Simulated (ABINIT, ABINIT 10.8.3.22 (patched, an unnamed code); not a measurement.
# NaMgF3 (Pm-3m): G0W0 with ABINIT, start to end

Wanted: ground state, empty states, screening and self-energy for NaMgF3 (Pm-3m).

Method: LDA and many-body steps on it, plane waves, in ABINIT 10.8.3.22 (patched build).

Report form: the programs' logs are mostly left out.

## 1. Starting point

The structure is cubic, space group Pm-3m (No. 221). The conventional cell has a = 3.951 Å, b = 3.951 Å, c = 3.951 Å, α = 90.00°, β = 90.00°, γ = 90.00°. Nearest to Na lie 12 F at 2.79 Å. Mg has 6 F at 1.98 Å nearest. F has 2 Mg at 1.98 Å and 4 Na at 2.79 Å nearest. Farther neighbours and most contacts between anions are not listed.

The cell and positions are those that the Materials Project relaxed with its own functionals (PBE, PBE+U or r2SCAN), kept fixed.

## 2. Ground state

This step: ABINIT 10.8.3.22 (patched build); DFT, LDA, plane waves, norm-conserving pseudopotentials.

The ground-state density comes first.

run.abi reads:

```
acell 3*1.0 Angstrom
rprim 
  3.950839000000 0.000000000000 0.000000000000
  0.000000000000 3.950839000000 0.000000000000
  0.000000000000 0.000000000000 3.950839000000
ntypat 3
znucl 11 12 9
natom 5
typat 1 2 3 3 3
xred 
  0.000000000000 0.000000000000 0.000000000000
  0.500000000000 0.500000000000 0.500000000000
  0.500000000000 0.500000000000 0.000000000000
  0.500000000000 0.000000000000 0.500000000000
  0.000000000000 0.500000000000 0.500000000000
pp_dirpath "pseudos"
pseudos "Na.upf, Mg.upf, F.upf"
ecut 38
ngkpt 6 6 6
nshiftk 1
shiftk 0 0 0
kptopt 1
chksymbreak 0
nband 26
occopt 1
tolvrs 1e-10
nstep 60
prtwf 0
optforces 0
optstress 0
indata_prefix "in"
outdata_prefix "out"
tmpdata_prefix "tmp"
```

Launch:

```bash
$ abinit run.abi > log
```

Wall time 82 s (1 MPI rank of Arm Neoverse V1, shared host); peak memory 0.11 GiB.

Numbers from this step:

```
total energy               : -4869.7006 eV
gap                        : 5.650 eV
k of the valence top       : 0.5, 0.5, 0.5
k of the conduction bottom : 0, 0, 0
least direct gap           : 6.107 eV
```

The gap is indirect, with the least direct gap 0.46 eV higher.

## 3. Bands along the symmetry lines

Levels along a band path, at the cheap level, show where the edges lie and whether the meshes to come will hold them.

run.abi reads:

```
acell 3*1.0 Angstrom
rprim 
  3.950839000000 0.000000000000 0.000000000000
  0.000000000000 3.950839000000 0.000000000000
  0.000000000000 0.000000000000 3.950839000000
ntypat 3
znucl 11 12 9
natom 5
typat 1 2 3 3 3
xred 
  0.000000000000 0.000000000000 0.000000000000
  0.500000000000 0.500000000000 0.500000000000
  0.500000000000 0.500000000000 0.000000000000
  0.500000000000 0.000000000000 0.500000000000
  0.000000000000 0.500000000000 0.500000000000
pp_dirpath "pseudos"
pseudos "Na.upf, Mg.upf, F.upf"
ecut 38
iscf -2
irdden 1
kptopt 0
nkpt 50
kpt 
  0.00000000 0.00000000 0.00000000
  0.00000000 0.06250000 0.00000000
  0.00000000 0.12500000 0.00000000
  0.00000000 0.18750000 0.00000000
  0.00000000 0.25000000 0.00000000
  0.00000000 0.31250000 0.00000000
  0.00000000 0.37500000 0.00000000
  0.00000000 0.43750000 0.00000000
  0.00000000 0.50000000 0.00000000
  0.06250000 0.50000000 0.00000000
  0.12500000 0.50000000 0.00000000
  0.18750000 0.50000000 0.00000000
  0.25000000 0.50000000 0.00000000
  0.31250000 0.50000000 0.00000000
  0.37500000 0.50000000 0.00000000
  0.43750000 0.50000000 0.00000000
  0.50000000 0.50000000 0.00000000
  0.43750000 0.43750000 0.00000000
  0.37500000 0.37500000 0.00000000
  0.31250000 0.31250000 0.00000000
  0.25000000 0.25000000 0.00000000
  0.18750000 0.18750000 0.00000000
  0.12500000 0.12500000 0.00000000
  0.06250000 0.06250000 0.00000000
  0.00000000 0.00000000 0.00000000
  0.06250000 0.06250000 0.06250000
  0.12500000 0.12500000 0.12500000
  0.18750000 0.18750000 0.18750000
  0.25000000 0.25000000 0.25000000
  0.31250000 0.31250000 0.31250000
  0.37500000 0.37500000 0.37500000
  0.43750000 0.43750000 0.43750000
  0.50000000 0.50000000 0.50000000
  0.43750000 0.50000000 0.43750000
  0.37500000 0.50000000 0.37500000
  0.31250000 0.50000000 0.31250000
  0.25000000 0.50000000 0.25000000
  0.18750000 0.50000000 0.18750000
  0.12500000 0.50000000 0.12500000
  0.06250000 0.50000000 0.06250000
  0.00000000 0.50000000 0.00000000
  0.50000000 0.50000000 0.50000000
  0.50000000 0.50000000 0.43750000
  0.50000000 0.50000000 0.37500000
  0.50000000 0.50000000 0.31250000
  0.50000000 0.50000000 0.25000000
  0.50000000 0.50000000 0.18750000
  0.50000000 0.50000000 0.12500000
  0.50000000 0.50000000 0.06250000
  0.50000000 0.50000000 0.00000000
istwfk *1
nband 27
nbdbuf 2
tolwfr 1e-08
nstep 40
prtwf 0
prtvol 0
indata_prefix "in"
outdata_prefix "out"
tmpdata_prefix "tmp"
```

Launch:

```bash
$ abinit run.abi > log
```

The job ended after 91 s (1 MPI rank; peak memory 0.16 GiB).

This step gave:

```yaml
gap: 5.650 eV
k_of_the_valence_top: 0.5, 0.5, 0.5
k_of_the_conduction_bottom: 0, 0, 0
least_direct_gap: 6.107 eV
```

The gap is 5.650 eV, as in the run before at this level.

Electronic bands along the path, in eV, zero at the top of the highest filled band:

| point | band 17 | band 18 | band 19 | band 20 | band 21 | band 22 | band 23 | band 24 |
| --- | --- | --- | --- | --- | --- | --- | --- | --- |
| Γ | -0.64 | -0.46 | -0.46 | -0.46 | 5.65 | 12.90 | 13.17 | 13.17 |
| halfway | -0.80 | -0.75 | -0.51 | -0.51 | 6.63 | 11.27 | 13.62 | 13.84 |
| X | -1.04 | -0.85 | -0.53 | -0.53 | 8.59 | 8.99 | 14.46 | 14.46 |
| halfway | -1.03 | -0.76 | -0.74 | -0.29 | 9.07 | 9.68 | 12.48 | 13.91 |
| M | -1.19 | -1.03 | -1.03 | -0.01 | 10.16 | 10.76 | 10.76 | 12.65 |
| halfway | -0.84 | -0.72 | -0.68 | -0.37 | 7.43 | 11.64 | 11.90 | 14.15 |
| Γ | -0.64 | -0.46 | -0.46 | -0.46 | 5.65 | 12.90 | 13.17 | 13.17 |
| halfway | -1.36 | -0.38 | -0.38 | -0.33 | 8.08 | 12.07 | 12.18 | 12.18 |
| R | -1.18 | 0.00 | 0.00 | 0.00 | 9.97 | 12.49 | 12.49 | 12.49 |
| halfway | -1.21 | -0.42 | -0.37 | -0.22 | 9.43 | 10.24 | 12.42 | 13.07 |
| X | -1.04 | -0.85 | -0.53 | -0.53 | 8.59 | 8.99 | 14.46 | 14.46 |
| jump to R | -1.18 | 0.00 | 0.00 | 0.00 | 9.97 | 12.49 | 12.49 | 12.49 |
| halfway | -1.18 | -0.32 | -0.32 | -0.01 | 10.08 | 11.26 | 11.26 | 12.59 |
| M | -1.19 | -1.03 | -1.03 | -0.01 | 10.16 | 10.76 | 10.76 | 12.65 |

## 4. Empty states on the mesh, 2×2×2 mesh, 54 bands

The sums over transitions need many empty states on a uniform mesh; this step solves for them.

run.abi reads:

```
acell 3*1.0 Angstrom
rprim 
  3.950839000000 0.000000000000 0.000000000000
  0.000000000000 3.950839000000 0.000000000000
  0.000000000000 0.000000000000 3.950839000000
ntypat 3
znucl 11 12 9
natom 5
typat 1 2 3 3 3
xred 
  0.000000000000 0.000000000000 0.000000000000
  0.500000000000 0.500000000000 0.500000000000
  0.500000000000 0.500000000000 0.000000000000
  0.500000000000 0.000000000000 0.500000000000
  0.000000000000 0.500000000000 0.500000000000
pp_dirpath "pseudos"
pseudos "Na.upf, Mg.upf, F.upf"
ecut 38
ngkpt 2 2 2
nshiftk 1
shiftk 0 0 0
kptopt 1
chksymbreak 0
iscf -2
irdden 1
istwfk *1
nband 54
nbdbuf 4
tolwfr 1e-09
nstep 60
prtvol 0
indata_prefix "in"
outdata_prefix "out"
tmpdata_prefix "tmp"
```

Launch:

```bash
$ abinit run.abi > log
```

Elapsed: 19 s, on 1 MPI rank; peak memory 0.08 GiB.

Numbers from this step:

```yaml
gap: 5.650 eV
k_of_the_valence_top: 0.5, 0.5, 0.5
k_of_the_conduction_bottom: 0, 0, 0
least_direct_gap: 6.107 eV
k_points_computed: 4
lowest_point_of_the_top_converged_band_above_the_valence_top: 35.84 eV
```

On this mesh the gap is 5.650 eV.

## 5. Screening, 2×2×2 mesh, 50 bands, screening to 98 eV

The RPA dielectric matrix is built and inverted for each q.

This step: RPA screening on LDA, plane waves, norm-conserving pseudopotentials.

run.abi: that of step 4 with these lines changed.

```diff
@@ -23,10 +23,11 @@
 chksymbreak 0
-iscf -2
-irdden 1
 istwfk *1
-nband 54
-nbdbuf 4
-tolwfr 1e-09
-nstep 60
-prtvol 0
+occopt 1
+irdwfk 1
+optdriver 3
+nband 50
+ecuteps 3.6
+inclvkb 2
+awtr 1
+symchi 1
 indata_prefix "in"
```

Launch:

```bash
$ abinit run.abi > log
```

Elapsed: 11 s, on 1 MPI rank; peak memory 0.2 GiB.

This step gave:

- ε∞ with local fields, on this mesh, along the program's q direction: 1.929
- the same without local fields: 1.993
- plasma frequency: 29.91 eV
- plane waves in the screening matrix: 147

Local fields lower ε∞ by 3 %. On a Γ-centred mesh this coarse the value itself is usually too large, while a short band sum pulls it down.

## 6. Self-energy, 2×2×2 mesh, 50 bands, screening to 98 eV

The self-energy is evaluated for the states that the input lists, and the levels follow from it, in one-shot runs by the linearised quasiparticle equation.

This step: G0W0 on LDA, plane waves, norm-conserving pseudopotentials.

run.abi: that of step 5 with these lines changed.

```diff
@@ -26,8 +26,17 @@
 irdwfk 1
-optdriver 3
+optdriver 4
 nband 50
+gwcalctyp 0
+ecutsigx 38
+symsigma 1
+nkptgw 2
+kptgw 
+  0.5000000000 0.5000000000 0.5000000000
+  0.0000000000 0.0000000000 0.0000000000
+bdgw 
+  18 24
+  18 22
 ecuteps 3.6
-inclvkb 2
-awtr 1
-symchi 1
+irdscr 1
+ppmodel 1
 indata_prefix "in"
```

Launch:

```bash
$ abinit run.abi > log
```

It took 6.6 s on 1 MPI rank; peak memory 0.24 GiB.

Numbers from this step:

```
G0W0 gap on the points computed              : 10.24 eV
starting gap on the mesh                     : 5.650 eV
k of the valence top                         : 0.5, 0.5, 0.5
k of the conduction bottom                   : 0, 0, 0
Z at the valence top                         : 0.82
Z at the conduction bottom                   : 0.9
least direct G0W0 gap on the computed points : 10.74 eV
```

The gap on the mesh goes from 5.65 eV to 10.24 eV, a correction of +4.59 eV.

Limits: finite bands, cutoff and mesh; coarse k mesh. v1 is the top filled band, c1 the lowest empty one. Levels before and after the correction, in eV, zero at the valence-band top of each column:

|  | conduction bottom | valence top |
| --- | --- | --- |
| Kohn-Sham | 5.65 | 0.00 |
| G0W0 | 10.24 | 0.00 |

|  | level | energy (eV) |
| --- | --- | --- |
| Kohn-Sham | (0.5 0.5 0.5) v3-v1 | 0.000 |
| Kohn-Sham | (0.5 0.5 0.5) c1 | 9.965 |
| Kohn-Sham | (0.5 0.5 0.5) c2-c4 | 12.489 |
| Kohn-Sham | Γ v3-v1 | -0.456 |
| Kohn-Sham | Γ c1 | 5.650 |
| Kohn-Sham | Γ c2 | 12.896 |
| G0W0 | (0.5 0.5 0.5) v3-v1 | 0.000 |
| G0W0 | (0.5 0.5 0.5) c1 | 14.815 |
| G0W0 | (0.5 0.5 0.5) c2-c4 | 17.691 |
| G0W0 | Γ v3-v1 | -0.503 |
| G0W0 | Γ c1 | 10.236 |
| G0W0 | Γ c2 | 18.503 |

## 7. Where the time went

Times are wall times on 1 MPI rank of Arm Neoverse V1, shared host, good to a factor of about two.

| step | time | share | memory (GiB) |
| --- | --- | --- | --- |
| ground state | 82 s | 39 % | 0.11 |
| bands along the symmetry lines | 91 s | 44 % | 0.16 |
| empty states on the mesh | 19 s | 9 % | 0.08 |
| screening | 11 s | 5 % | 0.2 |
| self-energy | 6.6 s | 3 % | 0.24 |

## 8. Summary of results

```json
{
  "LDA gap": "5.65 eV, indirect",
  "G0W0 gap on the mesh": "10.24 eV",
  "GW settings": "2×2×2 mesh, 50 bands, screening to 98 eV, Godby-Needs plasmon pole",
  "known limits": "not at the basis limit; coarse k mesh"
}
```

What this shows: G0W0 moves the gap on the mesh from 5.65 eV to 10.24 eV (+4.59 eV), with Z of 0.82 and 0.90 at the edges. Local fields lower the RPA ε∞ on this mesh from 1.99 to 1.93; a Γ-centred mesh this coarse tends to raise both, most where the direct gap is narrow, while a short band sum lowers them. Only 2 of the mesh's irreducible points were corrected, so a valley elsewhere could overtake. Bands and cutoff are finite, so the gap is not at the basis limit. The miss can reach some tenths of an eV and take either sign; the mesh is an error of its own. In the G0W0 run levels were corrected at 2 k points alone, so a gap called «on the mesh» is the least over those, and an edge elsewhere would be missed. The 2×2×2 mesh is coarse for this cell, which bears on the long-range parts of exchange and screening. This is the ideal cubic cell; many perovskites, halides above all, are cubic only on average, and local tilts or off-centring can widen the gap.

[Paths, hosts, dates, memory and timing lines, banners, echoed tables and standing remarks are left out of the program output.]

[Logs are printed without paths, hosts, clocks, repeated set-up lines and the standing remarks that a program may print on its own settings, such as how far it seeks lower states.]

[Runs of the session that timed out or met a known fault of the program may be left out.]

[Hosts, paths, dates, database ids (printed as entryN), source tags and the programs' standing remarks are cut or masked in the printed files.]

[G0W0 gaps are taken among the corrected bands and points alone; a level outside them can change the order at an edge.]

[Where the unnamed code stands beside ABINIT at settings called matched, ABINIT's density can come from a denser mesh and the files from another edition; pairs whose starting gaps differed by over 0.03 eV were left out, so agreement reads better than it is.]
